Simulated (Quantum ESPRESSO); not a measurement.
## Li2O (Fm-3m): potentials for phonons

Wanted: the same phonon run on Li2O (Fm-3m) at several levels.

Program: Quantum ESPRESSO 7.5. Level of theory: DFT LDA, scalar-relativistic, plane waves, PseudoDojo norm-conserving pseudopotentials. Results are calculated unless marked as measured.

**What experiment says.**

For Li2O, antifluorite (reference compound, spectrum in the supplementary information), “Metastable Cation-Disordered Niobium Tungsten Oxides as Li-ion Battery Anode Materials” (2023, arxiv:2306.08735) gives, by Raman spectroscopy: Raman mode (T2g) about 520 cm⁻¹ [reference compound quoted in passing for comparison; spectrum shown only in the …].

## Step 1: The starting structure

The structure is cubic, space group Fm-3m (No. 225). The conventional cell has a = 4.610 Å, b = 4.610 Å, c = 4.610 Å, α = 90.00°, β = 90.00°, γ = 90.00°. Li has 4 O at 2.00 Å nearest. O has 8 Li at 2.00 Å nearest. Farther neighbours and most contacts between anions are not listed.

## Step 2: A first look

Before anything dear is run, a loose run with smearing shows whether this is a metal and how far the cell is from rest.

File probe.in:

```
&control
   calculation = 'scf'
   prefix = 'x'
   outdir = './tmp'
   pseudo_dir = './pseudo'
   tprnfor = .true.
   tstress = .true.
   verbosity = 'high'
/
&system
   ibrav = 2
   celldm(1) = 8.71163743
   nat = 3
   ntyp = 2
   ecutwfc = 84.0
   occupations = 'smearing'
   smearing = 'gaussian'
   degauss = 0.01
/
&electrons
   conv_thr = 1.0d-07
   mixing_beta = 0.7
   electron_maxstep = 100
/
ATOMIC_SPECIES
 Li      6.9400  Li.upf
 O      15.9990  O.upf
ATOMIC_POSITIONS crystal
 Li     0.750000000   0.750000000   0.750000000
 Li     0.250000000   0.250000000   0.250000000
 O      0.000000000   0.000000000   0.000000000
K_POINTS automatic
 6 6 6 0 0 0
```

Command:

```bash
OMP_NUM_THREADS=1 mpirun -n 4 pw.x -nk 4 -in probe.in > probe.out
```

Output:

```text
[banners, grids, parts of the stress and lines that vanish by symmetry left out]
Program PWSCF v.7.5
     bravais-lattice index     =            2
     lattice parameter (alat)  =       8.7116  a.u.
[...]
kinetic-energy cutoff     =      84.0000  Ry
     charge density cutoff     =     336.0000  Ry
     scf convergence threshold =      1.0E-07
[...]
Exchange-correlation= SLA  PW   NOGX NOGC
                           (   1   4   0   0   0   0   0)
[...]
48 Sym. Ops., with inversion, found
[...]
(     0          1          0      )
                  (     0          0          1      )
[...]
(  0.0000000  1.0000000  0.0000000 )
                  (  0.0000000  0.0000000  1.0000000 )
[...]
(     1          0         -1      )
                  (     0          0         -1      )
[...]
(     0          1         -1      )
                  (     0          1          0      )
[...]
( -1.0000000  0.0000000  0.0000000 )
                  (  0.0000000  1.0000000  0.0000000 )
[...]
number of k points=    16  Gaussian smearing, width (Ry)=  0.0100
[...]
End of self-consistent calculation
[...]
the Fermi energy is     3.6563 ev
!    total energy              =     -61.75119427 Ry
[...]
convergence has been achieved in   7 iterations
[...]
atom    1 type  1   force =    -0.00000000   -0.00000000    0.00000000
     atom    2 type  1   force =     0.00000000    0.00000000   -0.00000000
     atom    3 type  2   force =    -0.00000000   -0.00000000   -0.00000000
[...]
Total force =     0.000000     Total SCF correction =     0.000000
[...]
total   stress  (Ry/bohr**3)                   (kbar)     P=      -63.88
[...]
XML data file, charge density, pseudopotentials, collected wavefunctions

   JOB DONE.
```

The job ended after 2.9 s (4 MPI ranks of AMD EPYC 7R43, shared host).

This step gave:

| Quantity | Value |
| --- | --- |
| volume per atom | 8.164 Å³ |
| pressure | -6.388 GPa |
| gap on the k-mesh | 4.840 eV |

A gap of 4.8 eV opens on this mesh, so the crystal is taken as an insulator; the start stands at -6.4 GPa.

## Step 3: Relaxing the cell and atoms

Frequencies change by per cents with a per cent of volume, so the structure is first brought to rest at this level of theory.

File relax.in:

```
&control
   calculation = 'vc-relax'
   prefix = 'x'
   outdir = './tmp'
   pseudo_dir = './pseudo'
   tprnfor = .true.
   tstress = .true.
   forc_conv_thr = 2.0d-05
   etot_conv_thr = 1.0d-07
   nstep = 40
/
&system
   ibrav = 2
   celldm(1) = 8.71163743
   nat = 3
   ntyp = 2
   ecutwfc = 84.0
   occupations = 'fixed'
   nbnd = 8
/
&electrons
   conv_thr = 1.0d-11
   mixing_beta = 0.7
   electron_maxstep = 100
/
&ions
/
&cell
   press_conv_thr = 0.2
/
ATOMIC_SPECIES
 Li      6.9400  Li.upf
 O      15.9990  O.upf
ATOMIC_POSITIONS crystal
 Li     0.750000000   0.750000000   0.750000000
 Li     0.250000000   0.250000000   0.250000000
 O      0.000000000   0.000000000   0.000000000
K_POINTS automatic
 10 10 10 0 0 0
```

Command:

```bash
OMP_NUM_THREADS=1 mpirun -n 4 pw.x -nk 4 -in relax.in > relax.out
```

Output:

```text
[banners, grids, parts of the stress and lines that vanish by symmetry left out]
[banner, memory and clock lines left out]
Program PWSCF v.7.5

[...]
kinetic-energy cutoff     =      84.0000  Ry
     charge density cutoff     =     336.0000  Ry
     scf convergence threshold =      1.0E-11
[...]
energy convergence thresh.=      1.0E-07
     force convergence thresh. =      2.0E-05
     press convergence thresh. =      2.0E-01
     Exchange-correlation= SLA  PW   NOGX NOGC
                           (   1   4   0   0   0   0   0)
[...]
48 Sym. Ops., with inversion, found
[...]
number of k points=    47
[...]
End of self-consistent calculation
[...]
highest occupied, lowest unoccupied level (ev):     2.4691    7.3098
!    total energy              =     -61.75119757 Ry
[...]
convergence has been achieved in  11 iterations
[...]
atom    1 type  1   force =    -0.00000000   -0.00000000   -0.00000000
     atom    2 type  1   force =    -0.00000000   -0.00000000    0.00000000
     atom    3 type  2   force =     0.00000000    0.00000000    0.00000000
     Total force =     0.000000     Total SCF correction =     0.000000
[...]
total   stress  (Ry/bohr**3)                   (kbar)     P=      -63.65
[...]
number of bfgs steps    =   0
[...]
CELL_PARAMETERS (alat=  8.71163743)
[...]
ATOMIC_POSITIONS (crystal)
Li               0.7500000000        0.7500000000        0.7500000000
Li               0.2500000000        0.2500000000        0.2500000000
O                0.0000000000        0.0000000000        0.0000000000
[...]
New effective cutoffs (rho, wfc):  342.37   85.85
[...]
End of self-consistent calculation
[...]
highest occupied, lowest unoccupied level (ev):     2.6921    7.5929
!    total energy              =     -61.75307140 Ry
[...]
convergence has been achieved in   6 iterations
[...]
atom    1 type  1   force =    -0.00000000   -0.00000000   -0.00000000
     atom    2 type  1   force =     0.00000000    0.00000000    0.00000000
     atom    3 type  2   force =     0.00000000    0.00000000    0.00000000
     Total force =     0.000000     Total SCF correction =     0.000000
[...]
total   stress  (Ry/bohr**3)                   (kbar)     P=      -39.59
[...]
number of bfgs steps    =   1
[...]
CELL_PARAMETERS (alat=  8.71163743)
[...]
ATOMIC_POSITIONS (crystal)
Li               0.7500000000        0.7500000000        0.7500000000
[...]
New effective cutoffs (rho, wfc):  353.88   88.73
[...]
End of self-consistent calculation
[...]
highest occupied, lowest unoccupied level (ev):     3.0478    8.0387
!    total energy              =     -61.75406563 Ry
[...]
convergence has been achieved in   8 iterations
[...]
atom    1 type  1   force =    -0.00000000   -0.00000000    0.00000000
     atom    2 type  1   force =     0.00000000    0.00000000   -0.00000000
     atom    3 type  2   force =    -0.00000000   -0.00000000    0.00000000
     Total force =     0.000000     Total SCF correction =     0.000000
[...]
total   stress  (Ry/bohr**3)                   (kbar)     P=        3.60
[...]
number of bfgs steps    =   2
[...]
CELL_PARAMETERS (alat=  8.71163743)
[...]
ATOMIC_POSITIONS (crystal)
[...]
New effective cutoffs (rho, wfc):  352.93   88.50
[...]
End of self-consistent calculation
[...]
highest occupied, lowest unoccupied level (ev):     3.0181    8.0017
!    total energy              =     -61.75407262 Ry
[...]
convergence has been achieved in   5 iterations
[...]
atom    1 type  1   force =    -0.00000000   -0.00000000   -0.00000000
     atom    2 type  1   force =    -0.00000000   -0.00000000    0.00000000
     atom    3 type  2   force =     0.00000000    0.00000000    0.00000000
     Total force =     0.000000     Total SCF correction =     0.000000
[...]
total   stress  (Ry/bohr**3)                   (kbar)     P=       -0.25
[...]
number of bfgs steps    =   3
[...]
CELL_PARAMETERS (alat=  8.71163743)
[...]
ATOMIC_POSITIONS (crystal)
[...]
New effective cutoffs (rho, wfc):  352.99   88.51
[...]
End of self-consistent calculation
[...]
highest occupied, lowest unoccupied level (ev):     3.0200    8.0040
!    total energy              =     -61.75407265 Ry
[...]
convergence has been achieved in   4 iterations
[...]
atom    1 type  1   force =     0.00000000    0.00000000    0.00000000
     atom    2 type  1   force =    -0.00000000    0.00000000   -0.00000000
     atom    3 type  2   force =     0.00000000    0.00000000   -0.00000000
     Total force =     0.000000     Total SCF correction =     0.000000
[...]
total   stress  (Ry/bohr**3)                   (kbar)     P=       -0.00
[...]
bfgs converged in   5 scf cycles and   4 bfgs steps
[...]
End of BFGS Geometry Optimization
     Final enthalpy           =     -61.7540726548 Ry
     File ./tmp/x.bfgs deleted, as requested
[...]
CELL_PARAMETERS (alat=  8.71163743)
[...]
ATOMIC_POSITIONS (crystal)
[...]
Li               0.2500000000        0.2500000000        0.2500000000
O                0.0000000000        0.0000000000       -0.0000000000
[...]
Final scf calculation at the relaxed structure.
[...]
kinetic-energy cutoff     =      84.0000  Ry
     charge density cutoff     =     336.0000  Ry
     scf convergence threshold =      1.0E-13
[...]
press convergence thresh. =      2.0E-01
     Exchange-correlation= SLA  PW   NOGX NOGC
                           (   1   4   0   0   0   0   0)
[...]
48 Sym. Ops., with inversion, found
[...]
number of k points=    47
[...]
End of self-consistent calculation
[...]
highest occupied, lowest unoccupied level (ev):     3.0200    8.0040
!    total energy              =     -61.75405780 Ry
[...]
convergence has been achieved in  13 iterations
[...]
atom    1 type  1   force =    -0.00000000   -0.00000000   -0.00000000
     atom    2 type  1   force =     0.00000000    0.00000000    0.00000000
     atom    3 type  2   force =    -0.00000000   -0.00000000   -0.00000000
     Total force =     0.000000     Total SCF correction =     0.000000
[...]
total   stress  (Ry/bohr**3)                   (kbar)     P=       -0.25
[...]
XML data file, charge density, pseudopotentials, collected wavefunctions
```

Run time: 25 s. Hardware: 4 MPI ranks.

The steps of the relaxation:

| step | energy less that of the first step (eV) | largest force (eV/Å) | pressure (GPa) | volume (Å³) |
| --- | --- | --- | --- | --- |
| 1 | 0.0000 | 0.0000 | -6.37 | 24.49 |
| 2 | -0.0255 | 0.0000 | -3.96 | 23.71 |
| 3 | -0.0390 | 0.0000 | 0.36 | 22.56 |
| 4 | -0.0391 | 0.0000 | -0.03 | 22.65 |
| 5 | -0.0391 | 0.0000 | 0.00 | 22.64 |
| 6 | -0.0389 | 0.0000 | -0.03 | 22.64 |

| conventional cell, symmetrised | before | after | change |
| --- | --- | --- | --- |
| a (Å) | 4.610 | 4.491 | -2.6 % |
| b (Å) | 4.610 | 4.491 | -2.6 % |
| c (Å) | 4.610 | 4.491 | -2.6 % |
| volume (Å³/atom) | 8.16 | 7.55 | -7.5 % |

The relaxed structure:

```
Li O
1.0
    -2.24550    0.00000    2.24550
     0.00000    2.24550    2.24550
    -2.24550    2.24550    0.00000
Li O
2 1
Direct
  0.75000 0.75000 0.75000
  0.25000 0.25000 0.25000
  0.00000 0.00000 0.00000
```

The last row of the table of steps is pw.x's closing run on a basis chosen anew for the final cell, so its energy can jump.

This step gave:

* volume per atom: 7.548 Å³
* pressure: -0.02500 GPa
* gap on the k-mesh: 4.984 eV

The volume changes by -7.5 % from the cell with which this run began.

## Step 4: Self-consistent run for the response

Perturbation theory inherits every error of the wavefunctions, so the threshold is set near the limit of the arithmetic. With a gap, occupations are fixed, which also allows the response to an electric field.

File scf.in:

```
&control
   calculation = 'scf'
   prefix = 'x'
   outdir = './tmp'
   pseudo_dir = './pseudo'
   tprnfor = .true.
   tstress = .true.
/
&system
   ibrav = 2
   celldm(1) = 8.48674381
   nat = 3
   ntyp = 2
   ecutwfc = 84.0
   occupations = 'fixed'
   nbnd = 8
/
&electrons
   conv_thr = 1.0d-12
   mixing_beta = 0.7
   electron_maxstep = 100
/
ATOMIC_SPECIES
 Li      6.9400  Li.upf
 O      15.9990  O.upf
ATOMIC_POSITIONS crystal
 Li     0.750000000   0.750000000   0.750000000
 Li     0.250000000   0.250000000   0.250000000
 O      0.000000000   0.000000000   0.000000000
K_POINTS automatic
 12 12 12 0 0 0
```

Command:

```bash
OMP_NUM_THREADS=1 mpirun -n 4 pw.x -nk 4 -in scf.in > scf.out
```

Output:

```text
[banners, grids, parts of the stress and lines that vanish by symmetry left out]
[banner, memory and clock lines left out]
Program PWSCF v.7.5

[...]
kinetic-energy cutoff     =      84.0000  Ry
     charge density cutoff     =     336.0000  Ry
     scf convergence threshold =      1.0E-12
[...]
Exchange-correlation= SLA  PW   NOGX NOGC
                           (   1   4   0   0   0   0   0)
[...]
48 Sym. Ops., with inversion, found
[...]
number of k points=    72
[...]
End of self-consistent calculation
[...]
highest occupied, lowest unoccupied level (ev):     3.0200    8.0040
!    total energy              =     -61.75405769 Ry
[...]
convergence has been achieved in  13 iterations
[...]
atom    1 type  1   force =    -0.00000000   -0.00000000    0.00000000
     atom    2 type  1   force =     0.00000000    0.00000000    0.00000000
     atom    3 type  2   force =     0.00000000    0.00000000    0.00000000
     Total force =     0.000000     Total SCF correction =     0.000000
[...]
total   stress  (Ry/bohr**3)                   (kbar)     P=       -0.25
[...]
XML data file, charge density, pseudopotentials, collected wavefunctions
```

It took 7.8 s on 4 MPI ranks.

The cell stands at -0.025 GPa, close enough for phonons.

[end of part 1 of 3]

[Host names and launcher messages were left out of these logs when they were recorded.]

[Logs are printed without paths, hosts, clocks, repeated set-up lines and the standing remarks that a program may print on its own settings, such as how far it seeks lower states.]

[Hosts, paths, dates, database ids (printed as entryN), source tags and the programs' standing remarks are cut or masked in the printed files.]
